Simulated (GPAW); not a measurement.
# Optical response of Be2C

Aim: the dielectric function of Be2C, and the optical constants that follow from it. The cell comes from an older database entry, whose edges can differ from later determinations, mostly by under a per cent.

Method: DFT, PBE, plane-wave PAW (GPAW data sets), scalar-relativistic, RPA, optical limit, in GPAW 26.7.0.

The database entry behind the starting cell differs from later determinations by our own check (0.1 to 0.3 % short, probably kX units), so it need not match the best structure at ambient conditions.

## (1) The starting structure

It takes space group Fm-3m (No. 225, cubic). Conventional cell: a = 4.330 Å, b = 4.330 Å, c = 4.330 Å, α = 90.00°, β = 90.00°, γ = 90.00°. Nearest to C lie 8 Be at 1.87 Å. Nearest to Be lie 4 C at 1.87 Å. Farther neighbours are not listed.

## (2) Ground state

First the ground state: is it a metal or has it a gap?

This step: DFT, PBE, plane-wave PAW (GPAW data sets), scalar-relativistic, ground state (GPAW 26.7.0).

gs.py

```python
from ase import Atoms
from ase.dft.bandgap import bandgap
from gpaw import GPAW, PW, FermiDirac

atoms = Atoms(['C', 'Be', 'Be'],
              cell=[[0.000000000000, 2.165000000000, 2.165000000000],
                    [2.165000000000, 0.000000000000, 2.165000000000],
                    [2.165000000000, 2.165000000000, 0.000000000000]],
              scaled_positions=[[0.000000000000, 0.000000000000, 0.000000000000],
                                [0.750000000000, 0.750000000000, 0.750000000000],
                                [0.250000000000, 0.250000000000, 0.250000000000]],
              pbc=[True, True, True])
atoms.calc = GPAW(mode=PW(400), xc='PBE', kpts={'size': (9, 9, 9), 'gamma': True},
                  occupations=FermiDirac(0.05), maxiter=150, txt='gs.txt')
print('energy (eV)', atoms.get_potential_energy())
print('Fermi level (eV)', atoms.calc.get_fermi_level())
print('valence electrons', atoms.calc.get_number_of_electrons())
print('gap (eV)', bandgap(atoms.calc, output=None)[0])
print('direct gap (eV)', bandgap(atoms.calc, direct=True, output=None)[0])
atoms.calc.write('gs.gpw')
```

Started as:

```sh
$ OMP_NUM_THREADS=1 python gs.py
```

Numbers of over 12 decimals in the logs are rounded to 6 here.

Output:

```text
__  _  _
 | _ |_)|_||  |
 |__||  | ||/\| - 26.7.0

Versions:
  Python: 3.12.14
  ASE:    3.29.0
  Numpy:  2.5.5
  Scipy:  1.18.1
  Libxc:  7.0.0

Input parameters:
  mode=PW(ecut=400.0),
  kpts=MonkhorstPack(size=(9, 9, 9), gamma=True),
  maxiter=150,
  occupations=Occupations(name='fermi-dirac', width=0.05, fixmagmom=False),
  xc=XC(name='PBE')

Diagonalizing LCAO Hamiltonian
Converting LCAO to pw mode

                 Be

          Be

       C

Atoms  # Å, Bohr magnetons
|   | symbol |        x |        y |        z |    initial magnetic moments |
| 0 |      C | 0.000000 | 0.000000 | 0.000000 | ( 0.0000,  0.0000,  0.0000) |
| 1 |     Be | 3.247500 | 3.247500 | 3.247500 | ( 0.0000,  0.0000,  0.0000) |
| 2 |     Be | 1.082500 | 1.082500 | 1.082500 | ( 0.0000,  0.0000,  0.0000) |

Unit cell  # Å
| periodic |        x |        y |        z |  lengths |    angles |
|      yes | 0.000000 | 2.165000 | 2.165000 | 3.061772 | 60.000000 |
|      yes | 2.165000 | 0.000000 | 2.165000 | 3.061772 | 60.000000 |
|      yes | 2.165000 | 2.165000 | 0.000000 | 3.061772 | 60.000000 |

Number of symmetries: 48
Symmetry operations  # r_c * U_cc + t_c -> r_c
|    | kind |            matrix            |
|  0 |  σ   |  1, 0, 0,  1, 0,-1,  1,-1, 0 |
|  1 |  C2  |  1, 0, 0,  1,-1, 0,  1, 0,-1 |
|  2 |  E   |  1, 0, 0,  0, 1, 0,  0, 0, 1 |
|  3 |  σ   |  1, 0, 0,  0, 0, 1,  0, 1, 0 |
|  4 |  C4  |  1, 0,-1,  1, 0, 0,  1,-1, 0 |
|  5 |  S6  |  1, 0,-1,  1,-1, 0,  1, 0, 0 |
|  6 |  σ   |  1, 0,-1,  0, 1,-1,  0, 0,-1 |
|  7 |  C3  |  1, 0,-1,  0, 0,-1,  0, 1,-1 |
|  8 |  S6  |  1,-1, 0,  1, 0, 0,  1, 0,-1 |
|  9 |  C4  |  1,-1, 0,  1, 0,-1,  1, 0, 0 |
| 10 |  C3  |  1,-1, 0,  0,-1, 1,  0,-1, 0 |
| 11 |  σ   |  1,-1, 0,  0,-1, 0,  0,-1, 1 |
| 12 |  σ   |  0, 1, 0,  1, 0, 0,  0, 0, 1 |
| 13 |  C4  |  0, 1, 0,  0, 1,-1, -1, 1, 0 |
| 14 |  C3  |  0, 1, 0,  0, 0, 1,  1, 0, 0 |
| 15 |  S6  |  0, 1, 0, -1, 1, 0,  0, 1,-1 |
| 16 |  C2  |  0, 1,-1,  1, 0,-1,  0, 0,-1 |
| 17 |  σ   |  0, 1,-1,  0, 1, 0, -1, 1, 0 |
| 18 |  S4  |  0, 1,-1,  0, 0,-1,  1, 0,-1 |
| 19 |  C4  |  0, 1,-1, -1, 1, 0,  0, 1, 0 |
| 20 |  C3  |  0, 0, 1,  1, 0, 0,  0, 1, 0 |
| 21 |  σ   |  0, 0, 1,  0, 1, 0,  1, 0, 0 |
| 22 |  S6  |  0, 0, 1,  0,-1, 1, -1, 0, 1 |
| 23 |  C4  |  0, 0, 1, -1, 0, 1,  0,-1, 1 |
| 24 |  S4  |  0, 0,-1,  1, 0,-1,  0, 1,-1 |
| 25 |  C3  |  0, 0,-1,  0, 1,-1,  1, 0,-1 |
| 26 |  C2  |  0, 0,-1,  0,-1, 0, -1, 0, 0 |
| 27 |  S6  |  0, 0,-1, -1, 0, 0,  0,-1, 0 |
| 28 |  S4  |  0,-1, 1,  1,-1, 0,  0,-1, 0 |
| 29 |  C4  |  0,-1, 1,  0, 0, 1, -1, 0, 1 |
| 30 |  C2  |  0,-1, 1,  0,-1, 0,  1,-1, 0 |
| 31 |  σ   |  0,-1, 1, -1, 0, 1,  0, 0, 1 |
| 32 |  C3  |  0,-1, 0,  1,-1, 0,  0,-1, 1 |
| 33 |  S6  |  0,-1, 0,  0, 0,-1, -1, 0, 0 |
| 34 |  S4  |  0,-1, 0,  0,-1, 1,  1,-1, 0 |
| 35 |  C2  |  0,-1, 0, -1, 0, 0,  0, 0,-1 |
| 36 |  C2  | -1, 1, 0,  0, 1, 0,  0, 1,-1 |
| 37 |  S6  | -1, 1, 0,  0, 1,-1,  0, 1, 0 |
| 38 |  S4  | -1, 1, 0, -1, 0, 1, -1, 0, 0 |
| 39 |  C3  | -1, 1, 0, -1, 0, 0, -1, 0, 1 |
| 40 |  S6  | -1, 0, 1,  0, 0, 1,  0,-1, 1 |
| 41 |  C2  | -1, 0, 1,  0,-1, 1,  0, 0, 1 |
| 42 |  C3  | -1, 0, 1, -1, 1, 0, -1, 0, 0 |
| 43 |  S4  | -1, 0, 1, -1, 0, 0, -1, 1, 0 |
| 44 |  C2  | -1, 0, 0,  0, 0,-1,  0,-1, 0 |
| 45 |  i   | -1, 0, 0,  0,-1, 0,  0, 0,-1 |
| 46 |  σ   | -1, 0, 0, -1, 1, 0, -1, 0, 1 |
| 47 |  C2  | -1, 0, 0, -1, 0, 1, -1, 1, 0 |

BZ-sampling:
  Number of BZ points: 729
  Number of IBZ points: 35

  Monkhorst-Pack size: [9, 9, 9]
  Monkhorst-Pack shift: [0, 0, 0]

K-points  # in reciprocal-cell coordinates
|     |                                coordinates |     weight |
|   0 | (  0.00000000,   0.00000000,   0.00000000) | 0.00137174 |
|   1 | (  0.11111111,   0.11111111,   0.00000000) | 0.00823045 |
|   2 | (  0.11111111,   0.11111111,   0.11111111) | 0.01097394 |
|   3 | (  0.22222222,   0.11111111,   0.11111111) | 0.01646091 |
|   4 | (  0.22222222,   0.22222222,   0.00000000) | 0.00823045 |
|   5 | (  0.22222222,   0.22222222,   0.11111111) | 0.03292181 |
|   6 | (  0.22222222,   0.22222222,   0.22222222) | 0.01097394 |
|   7 | (  0.33333333,   0.22222222,   0.11111111) | 0.03292181 |
|   8 | (  0.33333333,   0.22222222,   0.22222222) | 0.03292181 |
|   9 | (  0.33333333,   0.33333333,  -0.33333333) | 0.01646091 |
| ... |                                            |            |
|  34 | (  0.44444444,   0.44444444,   0.44444444) | 0.01097394 |

Plane wave coefficients: 378
Cutoff: 400.0 eV

Spin-components: 1 (collinear spins)
Bands:           9
Projectors:      11
Spin-degeneracy: 2
Datatype:        complex128

Parallelization:
  kpt:    1
  domain: 1
  band:   1

Density:
  Valence electrons: 8.0
  Components: 1
  Grid points: [15 15 15]
  Charge: 0.0  # |e|

Potential:
  Grid points: [15 15 15]

species:
  C:
    name:    Carbon
    id:
    Z:       6.0
    valence: 4
    core:    2
    charge:  0.0  # [|e|]
    compensation charges:
      type: gauss
      rc: 0.20  # [Å]
      lmax: 2
    cutoffs:
      filter: 1.14  # [Å]
      core: 1.14  # [Å]
    projectors
    | kind |    occ | energy [eV] | rcut [Å] |
    |   2s |  2.000 |     -13.751 |    0.635 |
    |   2p |  2.000 |      -5.284 |    0.635 |
    |    s |        |      13.461 |    0.635 |
    |    p |        |      21.927 |    0.635 |
    |    d |        |       0.000 |    0.635 |

    Using partial waves for C as LCAO basis

  Be:
    name:    Beryllium
    id:
    Z:       4.0
    valence: 2
    core:    2
    charge:  0.0  # [|e|]
    compensation charges:
      type: gauss
      rc: 0.25  # [Å]
      lmax: 2
    cutoffs:
      filter: 1.42  # [Å]
      core: 1.77  # [Å]
    projectors
    | kind |    occ | energy [eV] | rcut [Å] |
    |   2s |  2.000 |      -5.610 |    0.794 |
    |   2p |  0.000 |      -2.018 |    0.794 |
    |    s |        |      21.602 |    0.794 |

    Using partial waves for Be as LCAO basis

Reference energy: -1823.998063  # eV

eigensolver:
  PPCG
  Converge bands: occupied
  niter=2

density mixing:
  MSR1-Mixer
  Pratt-step length: 0.05
  Maximum mixing coefficient: 0.75
  Old densities: 10
  SVD Regularization: 0.005
  Good broyden scale: 1.0
  Trust region scale: 1.0
  Backstep threshold: 4.0
  History deletion threshold: 6.0
  Fourier metric: weight=20.0, sigma=0.015

occupation numbers:
  Fermi-Dirac:
    width: 0.0500  # eV

poisson solver:
  ecut: 3200.0  # eV

xc functional:
  name: PBE with 2 nearest neighbor stencil

convergence criteria:
- Maximum [total energy] change in last 3 cyles: 0.0005 eV / valence electron
- Maximum integral of absolute [dens]ity change: 0.0001 electrons / valence electron
- Maximum integral of absolute [eigenst]ate change: 4e-08 eV^2 / valence electron
maximum number of iterations: 150

SCF iterations
|iter     |      energy | eigst |  dens |
|iter:   1||  -18.002638 | -0.10 |       |
|iter:   2||  -17.806907 | -2.66 | -0.70 |
|iter:   3||  -17.147093 | -1.30 | -0.74 |
|iter:   4||  -17.150912 | -3.48 | -1.39 |
|iter:   5||  -17.153203 | -4.12 | -1.77 |
|iter:   6||  -17.153226c| -6.08 | -2.99 |
|iter:   7||  -17.153228c| -7.61c| -3.43 |
|iter:   8||  -17.153228c| -8.63c| -4.92c|

Converged in 8 steps
SCF loop duration: 2.526 s (0.316 s/step)
Energy contributions relative to reference atoms: (reference = -1823.998063)

Energy contributions:
  Kinetic:          15.061093
  Coulomb:         -10.617391
  Zero:             -0.093556
  External:          0.000000
  Xc:              -21.503374
  Entropy:          -0.000000
  Spinorbit:         0.000000
  ----------------------------
  Free energy:     -17.153228
  Extrapolated:    -17.153228

dipole moment: (-8.575330, -8.575330, -8.575330)  # |e|*Ang

Fermi level: 9.408
Eigenvalues  # (at kpt = [0.000, 0.000, 0.000])
| band index |      eig [eV] | occ [0-2] |
|          0 |        -6.309 |     2.000 |
|          1 |         8.786 |     2.000 |
|          2 |         8.786 |     2.000 |
|          3 |         8.786 |     2.000 |
|          4 |        12.876 |     0.000 |
|          5 |        12.876 |     0.000 |
|          6 |        12.876 |     0.000 |
|          7 |        15.464 |     0.000 |
|          8 |        21.959 |     0.000 |

Gap: 1.278 eV
Transition (v -> c):
  (s=0, k=0, n=3, [0.00, 0.00, 0.00]) -> (s=0, k=30, n=4, [0.44, 0.44, 0.00])
Direct/indirect transitions are different
Direct gap: 4.090 eV
Transition at: (s=0, k=0, n=3, [0.00, 0.00, 0.00])

--- standard output ---
energy (eV) -17.153228
Fermi level (eV) 9.408276
valence electrons 8.0
gap (eV) 1.277969
direct gap (eV) 4.089974
```

Elapsed: 5 s, on 1 thread of Intel Xeon Platinum 8375C at 2.90GHz (Ice Lake), shared host; peak memory 0.12 GiB.

Numbers from this step:

* energy: -17.15 eV
* Fermi energy: 9.408 eV
* gap on the k-mesh: 1.278 eV
* direct gap on the mesh: 4.090 eV
* electrons: 8

There is a gap, 1.28 eV on this mesh (points off the mesh can give less), so no carriers' term is needed.

## (3) Bands for the response

The response needs many more empty bands than the density does.

This step: DFT, PBE, plane-wave PAW (GPAW data sets), scalar-relativistic, bands at fixed density (GPAW 26.7.0).

nscf.py

```python
from ase.dft.bandgap import bandgap
from gpaw import GPAW, FermiDirac

calc = GPAW('gs.gpw').fixed_density(kpts={'size': (16, 16, 16), 'gamma': True}, nbands=23, convergence={'bands': 17},
                                    occupations=FermiDirac(0.001), txt='nscf.txt')
print('gap (eV)', bandgap(calc, output=None)[0])
print('direct gap (eV)', bandgap(calc, direct=True, output=None)[0])
print('top band over the Fermi level (eV)', min(calc.get_eigenvalues(kpt=k)[16] for k in range(len(calc.get_ibz_k_points()))) - calc.get_fermi_level())
calc.write('full.gpw', mode='all')
```

Started as:

```sh
$ OMP_NUM_THREADS=1 python nscf.py
```

Output:

```text
Diagonalizing LCAO Hamiltonian
Converting LCAO to pw mode
convergence criteria:
- Maximum integral of absolute [eigenst]ate change: 4e-08 eV^2 / valence electron
maximum number of iterations: 150

SCF iterations
|iter     |      energy | eigst |  dens |
|iter:   1||             | +2.56 |       |
|iter:   2||             | +0.76 |       |
|iter:   3||             | -1.28 |       |
|iter:   4||             | -2.75 |       |
|iter:   5||             | -4.58 |       |
|iter:   6||             | -6.04 |       |
|iter:   7||             | -7.50c|       |
SCF steps: 7
  __  _  _
 | _ |_)|_||  |
 |__||  | ||/\| - 26.7.0

Versions:
  Python: 3.12.14
  ASE:    3.29.0
  Numpy:  2.5.5
  Scipy:  1.18.1
  Libxc:  7.0.0

Input parameters:
  mode=PW(ecut=400.0),
  convergence={'bands': 17},
  gpts=array([15, 15, 15]),
  kpts=MonkhorstPack(size=(16, 16, 16), gamma=True),
  maxiter=150,
  nbands=23,
  occupations=Occupations(name='fermi-dirac', width=0.001, fixmagmom=False),
  parallel={},
  xc=XC(name='PBE')

--- standard output ---
gap (eV) 1.134600
direct gap (eV) 4.089974
top band over the Fermi level (eV) 26.134939
```

Elapsed: 18 s, on 1 thread; peak memory 0.16 GiB.

Numbers from this step:

| Item | Value |
| --- | --- |
| gap on the k-mesh | 1.135 eV |

(Part 1 of 2 ends here.)

[Machine, clock and banner lines and Python warnings are left out of the logs.]

[Logs are printed without paths, hosts, clocks, repeated set-up lines and the standing remarks that a program may print on its own settings, such as how far it seeks lower states.]

[Hosts, paths, dates, database ids (printed as entryN), source tags and the programs' standing remarks are cut or masked in the printed files.]
